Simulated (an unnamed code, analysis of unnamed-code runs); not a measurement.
# A defect in a sheet: F_Br in monolayer Nb3SBr7, part 2 of 3

We look for the structure, spin, formation energy and gap states of neutral F_Br in monolayer Nb3SBr7. Model: a cell of 44 host atoms with 1 Br taken out and 1 F put in.

unnamed code; plane-wave PAW DFT, PBEsol; supercells relaxed in a periodic cell with vacuum, the primitive cell and the final single points with the Coulomb interaction cut along the normal.

So far, gap on the k-mesh (eV): step 4 (band edges against the vacuum level) 0.827.

## (5) Relaxing the neutral defect

Level of this step: plane-wave PAW DFT, PBEsol, fully periodic cell with vacuum; relaxation of a defect in a monolayer at fixed charge, a uniform background where charged (unnamed code).

Atoms start from random displacements, so no symmetry is imposed. The relaxation runs in a plain periodic cell, 17 Å high against 34 Å with the cut-off, with 14 Å between the perfect sheet and its image; that is cheaper, but a defect with a dipole feels the field of its images there.

q0.relax/input.yaml

```yaml
crystal:
  lattice:
    - [14.10140341, -5.7e-07, 0.0]
    - [-7.05070121, 12.21217387, 0.0]
    - [0.0, 0.0, 17.0]
  atoms:
    - { symbol: Nb, position: [0.19585619, 0.34792809, 0.4995074] }
    - { symbol: Nb, position: [0.39968633, 0.05175823, 0.4995074] }
    - { symbol: Nb, position: [0.39968633, 0.34792809, 0.4995074] }
    - { symbol: S, position: [0.33174295, 0.41587147, 0.60043527] }
    - { symbol: F, position: [0.50063301, 0.5003165, 0.39956473] }
    - { symbol: Br, position: [0.24729792, 0.24698141, 0.39956473] }
    - { symbol: Br, position: [0.24729792, 0.5003165, 0.39956473] }
    - { symbol: Br, position: [0.49840962, 0.2492048, 0.41799147] }
    - { symbol: Br, position: [0.32919607, 0.16459803, 0.58267644] }
    - { symbol: Br, position: [0.08301639, 0.16459803, 0.58267644] }
    - { symbol: Br, position: [0.08301639, 0.41841835, 0.58267644] }
    - { symbol: Nb, position: [0.19585619, 0.84792809, 0.4995074] }
    - { symbol: Nb, position: [0.39968633, 0.55175823, 0.4995074] }
    - { symbol: Nb, position: [0.39968633, 0.84792809, 0.4995074] }
    - { symbol: S, position: [0.33174295, 0.91587147, 0.60043527] }
    - { symbol: Br, position: [0.50063301, 1.0003165, 0.39956473] }
    - { symbol: Br, position: [0.24729792, 0.74698141, 0.39956473] }
    - { symbol: Br, position: [0.24729792, 1.0003165, 0.39956473] }
    - { symbol: Br, position: [0.49840962, 0.7492048, 0.41799147] }
    - { symbol: Br, position: [0.32919607, 0.66459803, 0.58267644] }
    - { symbol: Br, position: [0.08301639, 0.66459803, 0.58267644] }
    - { symbol: Br, position: [0.08301639, 0.91841835, 0.58267644] }
    - { symbol: Nb, position: [0.69585619, 0.34792809, 0.4995074] }
    - { symbol: Nb, position: [0.89968633, 0.05175823, 0.4995074] }
    - { symbol: Nb, position: [0.89968633, 0.34792809, 0.4995074] }
    - { symbol: S, position: [0.83174295, 0.41587147, 0.60043527] }
    - { symbol: Br, position: [1.00063301, 0.5003165, 0.39956473] }
    - { symbol: Br, position: [0.74729792, 0.24698141, 0.39956473] }
    - { symbol: Br, position: [0.74729792, 0.5003165, 0.39956473] }
    - { symbol: Br, position: [0.99840962, 0.2492048, 0.41799147] }
    - { symbol: Br, position: [0.82919607, 0.16459803, 0.58267644] }
    - { symbol: Br, position: [0.58301639, 0.16459803, 0.58267644] }
    - { symbol: Br, position: [0.58301639, 0.41841835, 0.58267644] }
    - { symbol: Nb, position: [0.69585619, 0.84792809, 0.4995074] }
    - { symbol: Nb, position: [0.89968633, 0.55175823, 0.4995074] }
    - { symbol: Nb, position: [0.89968633, 0.84792809, 0.4995074] }
    - { symbol: S, position: [0.83174295, 0.91587147, 0.60043527] }
    - { symbol: Br, position: [1.00063301, 1.0003165, 0.39956473] }
    - { symbol: Br, position: [0.74729792, 0.74698141, 0.39956473] }
    - { symbol: Br, position: [0.74729792, 1.0003165, 0.39956473] }
    - { symbol: Br, position: [0.99840962, 0.7492048, 0.41799147] }
    - { symbol: Br, position: [0.82919607, 0.66459803, 0.58267644] }
    - { symbol: Br, position: [0.58301639, 0.66459803, 0.58267644] }
    - { symbol: Br, position: [0.58301639, 0.91841835, 0.58267644] }
basis:
  ecutwfc: 420
  xc_grid: 2
hamiltonian:
  xc: pbesol
kpoints:
  mp_grid: { grid: [1, 1, 1] }
scf:
  occupations: { method: fixed }
  max_iter: 80
output:
  forces: true
relax:
  f_tol: 0.02
  max_steps: 80
  random_displacement: { amplitude: 0.08, seed: 4657 }
```

On the command line:

```
> dft run input.yaml --threads 8 --pin off --max-ram 13189MiB --backend cpu --events-out ev --progress --plain --runs-dir out
```

Numbers of over 12 decimals in the logs are rounded to 6 here.

What it wrote:

```text
[...]
Crystal: 44 atoms, lattice volume = 2927.549 Å³
Basis set: ecut = 420 eV, 57231 PW (Γ), exchange–correlation on 192×192×240 points (8 copies of the dense FFT grid, shifted against one another)
Bands: 232, of which v1, the nominal top of the filled ones, is band 188 counted from 1 (187 counted from 0)
Symmetry: 1 space group operations
k-points: 1
[...]
SCF iter   1: F=—  HF=-132212.573995 eV  |F-HF|=—  |Δ(HF+E_count)|=         —  Δρ=4.40e-3  dr2=6.87e-1  ethr=1.77e-3  ⟨swp⟩=6.0  Hψ=845  notcnv=0  defer=42
[...]
SCF iter  12: F=-132212.473392 eV  HF=-132212.473392 eV  |F-HF|=4.94e-8  |Δ(HF+E_count)|=   7.23e-7  Δρ=3.70e-6  dr2=7.50e-7  ethr=2.66e-9  ⟨swp⟩=2.0  Hψ=669  notcnv=0
SCF 1 converged in 12 iterations: F = -132212.473392 eV  dr2 = 7.50e-7
[...]
relax step   1: F+E_penalty+E_count = -132212.47339164 eV  Δ(F+E_penalty+E_count) = +0.000e0 eV  max|allowed force component| = 2.604e0 eV/Å  Δτ_max = 0.0000 Å  (12 SCF iters, dr2 threshold 1.00e-5 eV, accepted)
[...]
relax step   2: F+E_penalty+E_count = -132214.35990094 eV  Δ(F+E_penalty+E_count) = -1.887e0 eV  max|allowed force component| = 1.990e0 eV/Å  Δτ_max = 0.1949 Å  (9 SCF iters, dr2 threshold 1.00e-4 eV, accepted)
relax step   3: F+E_penalty+E_count = -132214.80699183 eV  Δ(F+E_penalty+E_count) = -4.471e-1 eV  max|allowed force component| = 1.159e0 eV/Å  Δτ_max = 0.2000 Å  (8 SCF iters, dr2 threshold 1.00e-4 eV, accepted)
relax step   4: F+E_penalty+E_count = -132214.93964473 eV  Δ(F+E_penalty+E_count) = -1.327e-1 eV  max|allowed force component| = 5.562e-1 eV/Å  Δτ_max = 0.1930 Å  (7 SCF iters, dr2 threshold 1.00e-4 eV, accepted)
relax step   5: F+E_penalty+E_count = -132214.97054423 eV  Δ(F+E_penalty+E_count) = -3.090e-2 eV  max|allowed force component| = 4.073e-2 eV/Å  Δτ_max = 0.0301 Å  (6 SCF iters, dr2 threshold 7.13e-5 eV, accepted)
relax step   6: F+E_penalty+E_count = -132214.97054903 eV  Δ(F+E_penalty+E_count) = -4.798e-6 eV  max|allowed force component| = 4.055e-2 eV/Å  Δτ_max = 0.0000 Å  (6 SCF iters, accepted)
[...]
relax step   7: F+E_penalty+E_count = -132214.97101669 eV  Δ(F+E_penalty+E_count) = -4.677e-4 eV  max|allowed force component| = 1.305e-2 eV/Å  Δτ_max = 0.0058 Å  (9 SCF iters, accepted)
SCF converged after 9 iterations
Free energy (F): -132214.971017 eV
[...]
Internal energy: -132214.971017 eV  (E = F + TS)
E sigma→0 (E₀):  -132214.971017 eV
Fermi energy:    -0.829665 eV
[...]
--- Forces (eV/Å), atoms counted from 1 ---
  atom   1  Nb     0.00698172     0.00261516    -0.00422975
  atom   2  Nb     0.00074996    -0.00026165    -0.00102101
  atom   3  Nb     0.01304944    -0.00631043     0.00283625
  [... 1 atom left out ...]
  atom   5  F     -0.00781449    -0.00569262     0.00223721
  atom   6  Br    -0.00006437    -0.00203975    -0.00215999
  atom   7  Br    -0.00394317     0.00142115    -0.00142036
  atom   8  Br    -0.00162055     0.00240040    -0.00060435
  [... 4 atoms left out ...]
  atom  13  Nb     0.00377849     0.01251639    -0.00060654
  [... 5 atoms left out ...]
  atom  19  Br     0.00023754    -0.00151803     0.00130528
  [... 9 atoms left out ...]
  atom  29  Br     0.00087412     0.00038086     0.00003383
  [... 9 atoms left out ...]
  atom  39  Br    -0.00007002     0.00077419     0.00017401
  [... 3 atoms left out ...]
  atom  43  Br    -0.00152756     0.00014958    -0.00213529
  [... 1 atom left out ...]
  max |Σ_I F_I| component: 2.90e-5 eV/Å
--- Relaxed structure (7 steps of the walk, 7 accepted, 0 SCFs on fresh bases) ---
  F+E_penalty+E_count = -132214.97101669 eV   max|allowed force component| = 1.305e-2 eV/Å
  atoms:
    - { symbol: Nb, position: [0.195176, 0.347584, 0.501212] }
    - { symbol: Nb, position: [0.400622, 0.052824, 0.496541] }
    - { symbol: Nb, position: [0.399255, 0.351312, 0.502620] }
    [... 1 atom left out ...]
    - { symbol: F, position: [0.480613, 0.490319, 0.433636] }
    - { symbol: Br, position: [0.252570, 0.252718, 0.399396] }
    - { symbol: Br, position: [0.252626, 0.499821, 0.399363] }
    - { symbol: Br, position: [0.498923, 0.254909, 0.416787] }
    [... 4 atoms left out ...]
    - { symbol: Nb, position: [0.399253, 0.547942, 0.502643] }
    [... 5 atoms left out ...]
    - { symbol: Br, position: [0.498932, 0.743993, 0.416745] }
    [... 9 atoms left out ...]
    - { symbol: Br, position: [0.745127, 0.501861, 0.399391] }
    [... 9 atoms left out ...]
    - { symbol: Br, position: [0.745146, 0.743257, 0.399367] }
    [... 3 atoms left out ...]
    - { symbol: Br, position: [0.583007, 0.664324, 0.584539] }
    [... 1 atom left out ...]
```

It took 92 s on 8 threads of Arm Neoverse N1, shared host; peak memory 2.5 GiB; 12 min of CPU time.

In the next tables energies count from the displaced start, and moves from the positions in the input.

Step by step:

```csv
step,energy less that of the first step (eV),largest force component (eV/Å)
1,0.0000,2.6036
2,-1.8865,1.9905
3,-2.3336,1.1588
4,-2.4663,0.5562
5,-2.4972,0.0407
6,-2.4972,0.0406
7,-2.4976,0.0131
```

The atoms that moved most (Å, from the sites as typed, ahead of the random displacement, the mean shift of all atoms taken out):

| atom | dx | dy | dz | length |
| --- | --- | --- | --- | --- |
| F5 | -0.208 | -0.120 | 0.586 | 0.633 |
| S4 | -0.047 | -0.028 | 0.075 | 0.093 |
| Br7 | 0.082 | -0.004 | 0.003 | 0.082 |
| Br6 | 0.037 | 0.072 | 0.004 | 0.081 |
| Br19 | 0.048 | -0.062 | -0.015 | 0.079 |
| Br8 | -0.029 | 0.072 | -0.014 | 0.079 |
| Nb13 | 0.024 | -0.044 | 0.060 | 0.078 |
| Nb3 | -0.026 | 0.043 | 0.059 | 0.078 |

Neighbours of the ideal centre at the end:

```csv
atom,distance (Å)
F5,0.634
Nb3,2.557
Nb13,2.557
Br29,3.444
Br39,3.444
Br19,3.461
Br8,3.462
Br7,3.487
Br6,3.488
```

With the common shift of the atoms taken out, the largest displacement is 0.63 Å, and the sheet with its defect is 0.12 Å thicker than the perfect one.

## (6) Energies and states on the vacuum scale

Single points with the cut-off give energies without the images along the normal, and levels against the vacuum; the images in the plane remain.

The cell differs from the one that the last finished run ended in (c 17.000 → 34.000 Å).

q0.point.pbesol/input.yaml

```yaml
crystal:
  lattice:
    - [14.10140341, -5.7e-07, 0.0]
    - [-7.05070121, 12.21217387, 0.0]
    - [0.0, 0.0, 34.0]
  atoms:
    - { symbol: Nb, position: [0.19517571, 0.34758438, 0.50060587] }
    - { symbol: Nb, position: [0.40062157, 0.05282369, 0.49827033] }
    - { symbol: Nb, position: [0.39925483, 0.35131178, 0.50130979] }
[... 1 atom line left out ...]
    - { symbol: F, position: [0.48061257, 0.49031867, 0.46681788] }
[... 7 atom lines left out ...]
    - { symbol: Nb, position: [0.39925296, 0.54794164, 0.50132134] }
[... 5 atom lines left out ...]
    - { symbol: Br, position: [0.49893181, 0.74399264, 0.4583723] }
[... 9 atom lines left out ...]
    - { symbol: Br, position: [0.74512692, 0.50186107, 0.44969552] }
[... 9 atom lines left out ...]
    - { symbol: Br, position: [0.7451456, 0.74325674, 0.44968339] }
[... 4 atom lines left out ...]
    - { symbol: Br, position: [0.58276625, 0.91771399, 0.54019184] }
  periodic: [true, true, false]
basis:
  ecutwfc: 420
  xc_grid: 2
hamiltonian:
  xc: pbesol
kpoints:
  mp_grid: { grid: [1, 1, 1] }
scf:
  occupations: { method: fixed }
  max_iter: 80
output:
  forces: true
  eigenvalues: true
  eigenstates: { localisation: true }
  populations: true
  band_densities: [{ bands: [v1, v1] }, { bands: [c1, c1] }]
  dos: { e_range: [-4, 4], de: 0.05, method: smearing }
  write_density: true
  write_potential: true
  volumetric_format: npy
checkpoint:
  write: "../q0.point.pbesol.run"
  compress: false
  write_wavefunctions: false
  write_every: 100000
```

What it wrote:

```text
[...]
Crystal: 44 atoms, lattice volume = 5855.099 Å³
Basis set: ecut = 420 eV, 114419 PW (Γ), exchange–correlation on 192×192×480 points (8 copies of the dense FFT grid, shifted against one another)
Bands: 232, of which v1, the nominal top of the filled ones, is band 188 counted from 1 (187 counted from 0)
Symmetry: 1 space group operations
[...]
k-points: 1
[...]
SCF iter   1: F=—  HF=-132214.940282 eV  |F-HF|=—  |Δ(HF+E_count)|=         —  Δρ=2.84e-3  dr2=3.70e-1  ethr=1.77e-3  ⟨swp⟩=7.0  Hψ=1054  notcnv=0  defer=41
[...]
SCF iter  14: F=-132214.943044 eV  HF=-132214.943044 eV  |F-HF|=3.01e-7  |Δ(HF+E_count)|=   2.58e-7  Δρ=9.88e-7  dr2=5.86e-8  ethr=2.66e-11  ⟨swp⟩=30.0  Hψ=2830  notcnv=0
SCF 1 converged in 14 iterations: F = -132214.943044 eV  dr2 = 5.86e-8
[...]
SCF converged after 14 iterations
Free energy (F): -132214.943044 eV
[...]
Internal energy: -132214.943044 eV  (E = F + TS)
E sigma→0 (E₀):  -132214.943044 eV
Fermi energy:    -5.406695 eV
[...]
--- Forces (eV/Å), atoms counted from 1 ---
  atom   1  Nb     0.00157658    -0.00054533     0.01812423
  atom   2  Nb     0.00069236     0.00742219     0.02160016
  atom   3  Nb     0.01870260    -0.00701195     0.02359262
  [... 1 atom left out ...]
  atom   5  F     -0.00378800    -0.00335151    -0.00918856
  atom   6  Br    -0.00020903    -0.00891129    -0.01341276
  atom   7  Br    -0.00997306     0.00473468    -0.01269502
  atom   8  Br    -0.00162087     0.00244708    -0.00690276
  [... 4 atoms left out ...]
  atom  13  Nb     0.00603666     0.01776149     0.02016320
  [... 5 atoms left out ...]
  atom  19  Br     0.00028068    -0.00152462    -0.00500152
  [... 9 atoms left out ...]
  atom  29  Br    -0.00543280     0.00378361    -0.01062053
  [... 3 atoms left out ...]
  atom  33  Br     0.00023138    -0.00388978    -0.00754953
  [... 5 atoms left out ...]
  atom  39  Br    -0.00029319    -0.00639821    -0.01048492
  [... 5 atoms left out ...]
  max |Σ_I F_I| component: 9.60e-5 eV/Å
--- Band table (eV) ---
[...]
° read free of the cell's end (the report's vacuum.weakly_bound_levels)
--- Löwdin populations: 44 sites ---
  site symbol       q [e]
     0     Nb     12.6826
     1     Nb     12.6739
     2     Nb     12.4952
  [... 1 atom left out ...]
     4      F      7.3687
     5     Br      6.9995
     6     Br      6.9996
     7     Br      7.1487
  [... 4 atoms left out ...]
    12     Nb     12.4952
  [... 5 atoms left out ...]
    18     Br      7.1489
  [... 9 atoms left out ...]
    28     Br      6.9863
  [... 3 atoms left out ...]
    32     Br      7.1101
  [... 5 atoms left out ...]
    38     Br      6.9863
  [... 5 atoms left out ...]
  spilling = 0.005469 (of n_electrons = 376.000000)
--- Band densities, each state counted as filled ---
  window                                       electrons  max residual (eV)  cut levels
  bands: [v1, v1]                               2.000000             1.6e-9           0
  bands: [c1, c1]                               2.000000             2.0e-4           0
```

The job ended after 65 s (8 threads; peak memory 4.9 GiB).

With the cut-off the largest force on the relaxed structure is 0.031 eV/Å, so the structure stays at rest.

States next to the filling edge at the first k-point, on the run's own zero (eigenstates.tsv). The participation number counts the atoms that a state is spread over, of 44; bands count from 0.

| spin | band | energy (eV) | occupation | participation | largest share on | share |
| --- | --- | --- | --- | --- | --- | --- |
| both | 182 | -5.597 | 2.00 | 14.1 | Nb25 | 0.12 |
| both | 183 | -5.544 | 2.00 | 22.0 | Nb12 | 0.09 |
| both | 184 | -5.543 | 2.00 | 19.6 | Nb36 | 0.11 |
| both | 185 | -5.447 | 2.00 | 15.6 | Nb23 | 0.11 |
| both | 186 | -5.426 | 2.00 | 14.5 | Nb1 | 0.17 |
| both | 187 | -5.407 | 2.00 | 13.4 | Nb3 | 0.16 |
| both | 188 | -4.603 | 0.00 | 16.7 | Nb12 | 0.13 |
| both | 189 | -4.593 | 0.00 | 12.9 | Nb36 | 0.12 |
| both | 190 | -4.581 | 0.00 | 18.5 | Nb2 | 0.12 |
| both | 191 | -4.447 | 0.00 | 11.8 | Nb3 | 0.15 |
| both | 192 | -3.791 | 0.00 | 14.8 | Nb23 | 0.11 |

Under PBEsol at the zone centre alone, the highest filled state is spread over 13 of 44 atoms, and the lowest empty one, 0.80 eV above it, is spread over 17 of 44 atoms.

(Continued in part 3 of 3.)

[Logs are printed without paths, hosts, clocks, repeated set-up lines and the standing remarks that a program may print on its own settings, such as how far it seeks lower states.]

[Hosts, paths, dates, database ids (printed as entryN), source tags and the programs' standing remarks are cut or masked in the printed files.]

[Maps of the electrostatic potential energy from the unnamed code leave out the sawtooth potential of an applied field or a dipole correction, so their vacuum need not be flat.]
